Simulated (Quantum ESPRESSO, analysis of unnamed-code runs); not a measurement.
# Calculated records

## Al2O3 (R-3c):H_O (+1), modes by finite differences (Quantum ESPRESSO)

The cell holds 80 atoms: 32 Al, 47 O and 1 H. Cell: a = 10.377 Å, b = 10.377 Å, c = 10.377 Å, α = 55.3°, β = 55.3°, γ = 55.3°. It derives from Al2O3. Nearest the centre at fractional (0.625, 0.278, 0.472): H49 at 0.12 Å, Al41 at 1.98 Å, Al2 at 1.99 Å, Al54 at 2.10 Å, Al53 at 2.10 Å, O80 at 2.49 Å, O16 at 2.49 Å, O58 at 2.62 Å. The cell carries charge +1.

- method: Quantum ESPRESSO plane-wave DFT, PBE, GBRV 1.5 PBE potentials; relaxation of all atoms of a defect supercell at fixed charge in a uniform background (and 2 further levels or steps)
- program: Quantum ESPRESSO 7.5 and analysis of the unnamed code runs 0.2.0
- settings of one run: cutoff 612.256 eV, 197 bands, valence H: 1.0, Al: 3.0, O: 6.0 e, potential kinds H: us, Al: us, O: us
- cost: 31 runs, 21 min in all on 4 MPI ranks of Arm Neoverse V1, shared host (the runs of this entry)
- notes: The cell carries charge +1 in a uniform background. The program’s warnings: negative rho. Limits: harmonic modes at zero temperature, one cell at the zone centre, and PBE’s own bond lengths, which move frequencies by a few per cent; hydrogen in a bridge or a short hydrogen bond is strongly anharmonic, and modes on the outer displaced atoms depend on the cut.
- atoms displaced: 5
- highest modes: 1166, 1050, 905, 516 cm⁻¹
- highest mode lies on: H49, share 0.99

The highest mode lies at 1166 cm⁻¹, with a share of 0.99 on H49. In the relaxed cell the nearest neighbours of H49 are Al2 at 1.93 Å, Al41 at 1.93 Å and Al54 at 2.19 Å.

[Hosts, paths, dates, database ids (printed as entryN), source tags and the programs' standing remarks are cut or masked in the printed files.]
